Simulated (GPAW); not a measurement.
# BeTe: second-harmonic generation and kin

How strongly does BeTe double the frequency of light? The cell comes from an older database entry, whose edges can differ from later determinations, mostly by under a per cent.

Main program and level: GPAW 26.7.0; DFT, RPBE, plane-wave PAW (GPAW data sets), scalar-relativistic, independent-particle second-harmonic generation.

The database entry behind the starting cell differs from later determinations by our own check (an axis about 1.5 % short against later determinations), so it need not match the best structure at ambient conditions.

### 1. The starting structure

The structure is cubic, space group F-43m (No. 216). The conventional cell has a = 5.540 Å, b = 5.540 Å, c = 5.540 Å, α = 90.00°, β = 90.00°, γ = 90.00°. Te has 4 Be at 2.40 Å nearest. Be has 4 Te at 2.40 Å nearest. Farther neighbours and most contacts between anions are not listed.

Coordinates:

```cif
data_structure
_symmetry_space_group_name_H-M 'P 1'
_symmetry_Int_Tables_number 1
_cell_length_a 3.9174
_cell_length_b 3.9174
_cell_length_c 3.9174
_cell_angle_alpha 60.000
_cell_angle_beta 60.000
_cell_angle_gamma 60.000
_cell_volume 42.51
loop_
_atom_site_label
_atom_site_type_symbol
_atom_site_fract_x
_atom_site_fract_y
_atom_site_fract_z
_atom_site_occupancy
Te1 Te 0.75000 0.75000 0.75000 1
Be2 Be 0.00000 0.00000 0.00000 1
```

### 2. Ground state

The self-consistent density comes first; it also tells whether there is a gap, which decides the occupations and the need for a Drude term.

This step: DFT, RPBE, plane-wave PAW (GPAW data sets), scalar-relativistic, ground state (GPAW 26.7.0).

gs.py reads:

```python
from ase import Atoms
from ase.dft.bandgap import bandgap
from gpaw import GPAW, PW, FermiDirac

atoms = Atoms(['Te', 'Be'],
              cell=[[0.00000000, 2.77000000, 2.77000000],
                    [2.77000000, 0.00000000, 2.77000000],
                    [2.77000000, 2.77000000, 0.00000000]],
              scaled_positions=[[0.75000000, 0.75000000, 0.75000000],
                                [0.00000000, 0.00000000, 0.00000000]],
              pbc=[True, True, True])
atoms.calc = GPAW(mode=PW(400), xc='RPBE', kpts={'size': (7, 7, 7), 'gamma': True},
                  occupations=FermiDirac(0.05), maxiter=150, txt='gs.txt')
print('energy (eV)', atoms.get_potential_energy())
print('Fermi level (eV)', atoms.calc.get_fermi_level())
print('valence electrons', atoms.calc.get_number_of_electrons())
print('gap (eV)', bandgap(atoms.calc, output=None)[0])
print('direct gap (eV)', bandgap(atoms.calc, direct=True, output=None)[0])
atoms.calc.write('gs.gpw')
```

The run is started by

```console
$ OMP_NUM_THREADS=1 python gs.py
```

Numbers of over 12 decimals in the logs are rounded to 6 here.

The log of the run:

```text
__  _  _
 | _ |_)|_||  |
 |__||  | ||/\| - 26.7.0

Versions:
  Python: 3.12.14
  ASE:    3.29.0
  Numpy:  2.5.5
  Scipy:  1.18.1
  Libxc:  7.0.0

Input parameters:
  mode=PW(ecut=400.0),
  kpts=MonkhorstPack(size=(7, 7, 7), gamma=True),
  maxiter=150,
  occupations=Occupations(name='fermi-dirac', width=0.05, fixmagmom=False),
  xc=XC(name='RPBE')

Diagonalizing LCAO Hamiltonian
Converting LCAO to pw mode

[...]
|          6 |         9.263 |     0.000 |
|          7 |         9.952 |     0.000 |

Gap: 1.995 eV
Transition (v -> c):
  (s=0, k=0, n=3, [0.00, 0.00, 0.00]) -> (s=0, k=16, n=4, [0.43, 0.43, 0.00])
Direct/indirect transitions are different
Direct gap: 3.606 eV
Transition at: (s=0, k=0, n=3, [0.00, 0.00, 0.00])

--- standard output ---
energy (eV) -6.940017
Fermi level (eV) 6.608706
valence electrons 8.0
gap (eV) 1.995172
direct gap (eV) 3.606394
[key lines of the parts left out:]
Converged in 9 steps
Free energy:      -6.940017
dipole moment: (-0.404984, -0.404984, -0.404984)  # |e|*Ang
```

It took 3 s on 1 thread of Arm Neoverse V2, shared host; peak memory 0.12 GiB.

Numbers from this step:

| Quantity | Value |
| --- | --- |
| energy | -6.940 eV |
| Fermi energy | 6.609 eV |
| gap on the k-mesh | 1.995 eV |
| direct gap on the mesh | 3.606 eV |
| electrons | 8 |

There is a gap, 2.00 eV on this mesh (points off the mesh can give less).

### 3. Momentum matrix elements

First the matrix elements, on the mesh without point-group folding.

This step: DFT, RPBE, plane-wave PAW (GPAW data sets), scalar-relativistic, bands at fixed density, momentum matrix elements (GPAW 26.7.0).

nlo.py reads:

```python
from ase.dft.bandgap import bandgap
from gpaw import GPAW, FermiDirac
from gpaw.nlopt.matrixel import make_nlodata

calc = GPAW('gs.gpw').fixed_density(kpts={'size': (16, 16, 16), 'gamma': True}, nbands=20, convergence={'bands': 14},
                                    occupations=FermiDirac(0.001), symmetry={'point_group': False, 'time_reversal': True}, txt='nlo.txt')
print('gap (eV)', bandgap(calc, output=None)[0])
print('direct gap (eV)', bandgap(calc, direct=True, output=None)[0])
calc.write('nlo.gpw', mode='all')
make_nlodata('nlo.gpw', ni=0, nf=14).write('mml.npz')
```

The run is started by

```console
$ OMP_NUM_THREADS=1 python nlo.py
```

The log of the run:

```text
Diagonalizing LCAO Hamiltonian
Converting LCAO to pw mode
convergence criteria:
- Maximum integral of absolute [eigenst]ate change: 4e-08 eV^2 / valence electron
maximum number of iterations: 150

SCF iterations
|iter     |      energy | eigst |  dens |
|iter:   1||             | +2.52 |       |
|iter:   2||             | +1.20 |       |
|iter:   3||             | -0.88 |       |
|iter:   4||             | -2.65 |       |
|iter:   5||             | -4.34 |       |
|iter:   6||             | -5.77 |       |
|iter:   7||             | -7.19 |       |
[...]
Timing:                                       incl.     excl.
--------------------------------------------------------------------
Compute the momentum matrix elements:         6.431     0.018   0.3% |
 Contribution from PAW corrections:           1.646     1.646  25.6% |---------|
 Contribution from pseudo wave functions:     4.766     4.766  74.1% |-----------------------------|
Get energies and fermi levels:                0.003     0.003   0.0% |
Other:                                        0.000     0.000   0.0% |
--------------------------------------------------------------------
Total:                                                  6.433 100.0%
```

The job ended after 5.9 min (1 thread; peak memory 1.1 GiB).

### 4. Second-harmonic generation

The second-order response, which needs sums over three bands.

This step: DFT, RPBE, plane-wave PAW (GPAW data sets), scalar-relativistic, independent-particle second-harmonic generation (GPAW 26.7.0).

shg.py reads:

```python
import numpy as np
from gpaw.mpi import world
from gpaw.nlopt.basic import NLOData
from gpaw.nlopt.shg import get_shg

nlodata = NLOData.load('mml.npz', comm=world)
w = np.linspace(0.05, 6, 121)
for pol in ['xyz']:
    x = get_shg(nlodata, freqs=w, eta=0.05, pol=pol, eshift=1.0, gauge='lg', out_name=f'shg_{pol}.npy')
    np.savetxt(f'shg_{pol}.txt', np.c_[w, x[1].real * 1e12, x[1].imag * 1e12], fmt='%.5g', header='eV, Re and Im chi(2) in pm/V')
```

The run is started by

```console
$ OMP_NUM_THREADS=1 python shg.py
```

The log of the run:

```text

--- standard output ---
Calculating SHG spectrum (in 1 cores).
Calculation in the lg gauge for element xyz.
At least 110.47 MB of memory is required.
45.860393s |----------------------------------------| Time: 22.629s
Timing:                                   incl.     excl.
----------------------------------------------------------------
Compute generalized derivative:           0.371     0.371   1.6% ||
Gather data from cores:                   0.000     0.000   0.0% |
Load and distribute the data:             0.002     0.002   0.0% |
Position matrix elements calculation:     0.110     0.110   0.5% |
Sum over bands:                          22.130    22.130  97.8% |--------------------------------------|
Other:                                    0.018     0.018   0.1% |
----------------------------------------------------------------
Total:                                             22.631 100.0%
```

Elapsed: 23 s, on 1 thread; peak memory 0.11 GiB.

This step gave:

* largest chi(2) component at low energy: 7.648 pm/V
* largest chi(2) at a resonance: 238.2 pm/V

Table of |χ(2)(−2ω;ω,ω)|, xyz by pump photon energy:

pump photon energy (eV), |χ(2)(−2ω;ω,ω)|, xyz (pm/V) and a bar:
```
     0.25          8 
     0.50          8 
     0.75          8 
     1.00          9 
     1.25         10 
     1.50         12 #
     1.75         14 #
     2.00         18 #
     2.25         26 ###
     2.50         43 #####
     2.75         70 #########
     3.00         68 ########
     3.25         64 ########
     3.50        115 ###############
     3.75         82 ##########
     4.00         70 ########
     4.25         57 #######
     4.50         59 #######
     4.75        122 ################
     5.00        227 ##############################
     5.25         28 ###
     5.50         56 #######
     5.75         45 #####
     6.00         45 #####
```

### 5. What came out

```json
{
 "largest chi(2) component at low energy (second-harmonic generation, xyz, scissors 1 eV)": "7.65 pm/V"
}
```

What this shows: The largest component at low energy is 7.65 pm/V with a scissors shift of 1 eV; the highest resonance of the components run reaches 238 pm/V on the program's fine grid, a height that hangs on mesh and broadening. Heights and fine structure depend on the k-mesh and the broadening typed. These are independent-particle sums without local fields or excitons; the scissors shift is typed, and χ(2) falls as the gap grows. Spin-orbit coupling is left out although heavy atoms are present. Besides steps told in other documents, this task had 2 runs with a known fault of program or setting; those not told in a step above aren't shown.

[Machine, clock and banner lines and Python warnings are left out of the logs.]

[Logs are printed without paths, hosts, clocks, repeated set-up lines and the standing remarks that a program may print on its own settings, such as how far it seeks lower states.]

[Hosts, paths, dates, database ids (printed as entryN), source tags and the programs' standing remarks are cut or masked in the printed files.]
